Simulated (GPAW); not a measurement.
**BaF2 (Fm-3m): how ε∞ follows the gap**

The empty bands of BaF2 (Fm-3m) are shifted up rigidly by Δ, and ε∞ is computed for each shift.

Cell: a, b, c = 4.384, 4.384, 4.384 Å (primitive vectors), 3 atoms.

Method: GPAW 26.7.0, PBE, RPA, k-mesh 9×9×9, local fields up to 70 eV, Lorentzian half width 0.12 eV.

Launch of the response step: `OMP_NUM_THREADS=1 python df.py`. The series took 3.3 min in all, its band step included, on 1 thread of Arm Neoverse V1, on a shared host.

```tsv
Δ (eV)	ε∞
0.00	2.251
0.25	2.228
0.50	2.207
0.75	2.186
1.00	?
1.50	2.129
2.00	2.094
3.00	2.031
```

With one effective transition at E₀ and fixed dipole strength, ε∞ − 1 = A/(E₀ + Δ), so 1/(ε∞ − 1) is linear in Δ.

Working, on the rows shown:

| x = Δ (eV) | y = 1/(ε∞ − 1) |
| --- | --- |
| 0 | 0.799361 |
| 0.25 | 0.814332 |
| 0.5 | 0.8285 |
| 0.75 | 0.84317 |
| 1.5 | 0.88574 |
| 2 | 0.914077 |
| 3 | 0.969932 |

Means: x̄ = 1.1429, ȳ = 0.86502. Σ(x − x̄)(y − ȳ) = 0.3966, Σ(x − x̄)² = 6.982. Slope = 0.3966 / 6.982 = 0.05681; intercept = ȳ − slope · x̄ = 0.80009. Turned back into ε∞, the line misses the rows shown by at most 0.0011.

Q: Fill in the last column of the withheld row.

A: At x = 1 the line gives y = 0.8569, that is 2.167. The run gave 2.166, so the interpolation is off by 0.001, 0.5 % of the range in the table.

Refitted with all rows, the slope is 0.0568 and the intercept 0.8002. These give E₀ = intercept/slope = 14.1 eV, far above the least direct gap of 6.87 eV: most of the screening comes from transitions well over the edge. Over the first step ε∞ falls by 4 % per eV. Excitons are left out; PBE gaps are as a rule too small. The values come from a sum over the points of one k-mesh and carry its error, which grows as the direct gap shrinks. This version of GPAW has incomplete matrix elements in the optical limit, which can lower ε − 1 by up to a tenth where first-row anions or d states rule. Spin-orbit coupling is left out.

[Logs are printed without paths, hosts, clocks, repeated set-up lines and the standing remarks that a program may print on its own settings, such as how far it seeks lower states.]
